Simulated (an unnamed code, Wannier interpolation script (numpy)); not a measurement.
# FeCo: cost and accuracy of the Hall conductivities, part 2 of 2

Cheaper and tighter settings are run for FeCo. Which results move, and what do they cost?

unnamed code; PBEsol, plane waves, spinors with spin–orbit coupling; Wannier interpolation.

So far. Step 10 (Interpolation on dense meshes): On the meshes from coarse to fine the spin Hall component z:xy at 300 K reads -31, -233 and -160 (hbar/e) S/cm. The last step changes it by about 46 %, so the sum is not converged.

## (11) Trends

```
                                run  Hall conductivity along the spin axis (S/cm)  spin Hall conductivity ((hbar/e) S/cm)  miss along the path near the Fermi energy, r.m.s. (eV)  core-minutes
   910 eV, SCF 7×7×4, Wannier 5×5×3                                          -850                                    -154                                                  0.0247           9.3
  1040 eV, SCF 9×9×5, Wannier 6×6×4                                          -791                                    -154                                                 0.00897            14
1310 eV, SCF 11×11×7, Wannier 7×7×4                                          -834                                    -160                                                 0.00571            22
```

The runs together. Anomalous Hall conductivity against shift of the Fermi energy, zero at the neutral filling:

```
shift of the Fermi energy (eV)  910 eV, SCF 7×7×4, Wannier 5×5×3 (S/cm)  1040 eV, SCF 9×9×5, Wannier 6×6×4 (S/cm)  1310 eV, SCF 11×11×7, Wannier 7×7×4 (S/cm)
                         -1.50                                     -385                                      -369                                        -137
                         -1.40                                     -515                                      -514                                        -454
                         -1.35                                     -618                                      -495                                        -488
                         -1.25                                     -992                                      -816                                        -691
                         -1.20                                    -1046                                      -860                                        -719
                         -1.10                                     -764                                      -796                                        -264
                         -1.00                                      190                                      -725                                        -616
                         -0.95                                     -264                                      -514                                        -522
                         -0.85                                     -348                                      -792                                        -884
                         -0.75                                    -1234                                      -948                                       -3083
                         -0.70                                    -1125                                      -889                                       -2103
                         -0.60                                     -730                                      -559                                       -1275
                         -0.55                                     -588                                      -576                                       -1026
                         -0.45                                     -780                                      -766                                       -1031
                         -0.35                                     -560                                      -557                                        -608
                         -0.30                                     -500                                      -536                                        -626
                         -0.20                                     -447                                      -596                                        -600
                         -0.10                                     -564                                      -612                                        -608
                         -0.05                                     -745                                      -738                                        -771
                          0.00                                     -850                                      -791                                        -834
                          0.05                                     -909                                      -792                                        -788
                          0.10                                    -1121                                      -790                                        -779
                          0.20                                     -906                                      -749                                        -722
                          0.30                                     -496                                      -421                                        -548
                          0.35                                     -261                                      -291                                        -498
                          0.45                                    -76.1                                      -212                                        -374
                          0.55                                     -214                                      -226                                        -205
                          0.60                                     -298                                      -306                                        -278
                          0.70                                     -500                                      -493                                        -495
                          0.75                                     -420                                      -551                                        -528
                          0.85                                     -156                                      -277                                        -212
                          0.95                                    -68.2                                     -65.3                                        -100
                          1.00                                    -44.6                                     -15.8                                       -93.6
                          1.10                                      -87                                     -22.3                                       -18.3
                          1.20                                      323                                       192                                         152
                          1.25                                      237                                       222                                         165
                          1.35                                     -196                                      -263                                        -327
                          1.40                                     -118                                      -186                                        -202
                          1.50                                      233                                       410                                         694
```

## (12) Summary of results

* Hall conductivity along the spin axis, 910 eV, SCF 7×7×4, Wannier 5×5×3: -850 S/cm
* Hall conductivity along the spin axis, 1040 eV, SCF 9×9×5, Wannier 6×6×4: -791 S/cm, in doubt
* Hall conductivity along the spin axis, 1310 eV, SCF 11×11×7, Wannier 7×7×4: -834 S/cm

In words: From the first to the last of the runs compared the Hall conductivity along the spin axis goes from -850 to -834 S/cm, at 2.4 times the cost; the last two runs differ by about 43, less than the last mesh step of their own sums (144), so at the Fermi energy no effect of these settings is shown. In doubt for 910 eV, SCF 7×7×4, Wannier 5×5×3: the spin Hall value (not converged in the mesh; on the coarsest mesh the averaging over the point group removed a part that isn't small against it). In doubt for 1040 eV, SCF 9×9×5, Wannier 6×6×4: the Hall value (not converged in the mesh) and the spin Hall value (not converged in the mesh; on the coarsest mesh the averaging over the point group removed a part that isn't small against it). In doubt for 1310 eV, SCF 11×11×7, Wannier 7×7×4: the spin Hall value (not converged in the mesh; on the coarsest mesh the averaging over the point group removed a part that isn't small against it). The key l_leaves_out is set in some of the runs alone, so the orbital Hall values in their logs rest on different operators. The spin Hall value goes -154? → -154? → -160? (? marks a value in doubt). The net moment goes 4.40 → 4.31 → 4.33 μB, and the miss along the path 25 → 9.0 → 5.7 meV. Only the intrinsic part is computed; wherever there are carriers, scattering adds side-jump and skew parts of either sign. The typed magnetic state was kept; it was not shown to be the lowest, and a real sample may order otherwise. The cell comes from a database of computed structures and need not be a phase that has been made.

Wall times in the study that this comes from, which may hold more runs than are used here (PBEsol, spin-orbit, FeCo, 2 atoms), all on 2 threads of Arm Neoverse V2, shared host:

| program | run | k-mesh | cutoff | wall time |
| --- | --- | --- | --- | --- |
| unnamed code | SCF and Wannier overlaps, from a saved state | 7×7×4 | 910 eV | 3 min |
| Wannier interpolation script | sums over meshes up to 45×45×27 | 5×5×3 | 910 eV | 48 s |
| Wannier interpolation script | sums over meshes up to 42×42×28 | 6×6×4 | 1040 eV | 58 s |
| Wannier interpolation script | sums over meshes up to 42×42×24 | 7×7×4 | 1310 eV | 66 s |

Each time is that of one step. Some steps read the files of earlier runs, which need not all be listed here.

[Logs and program files are shortened in this print: banners, set-up blocks, solver, clock and traceback lines can be left out without a mark of their own.]

[Logs are printed without paths, hosts, clocks, repeated set-up lines and the standing remarks that a program may print on its own settings, such as how far it seeks lower states.]

[Hosts, paths, dates, database ids (printed as entryN), source tags and the programs' standing remarks are cut or masked in the printed files.]

[Where a cell is said to come from a database of computed structures, the database is the Materials Project.]

[Lattice constants of own cells that a recipe calls measured were typed without a cited source.]
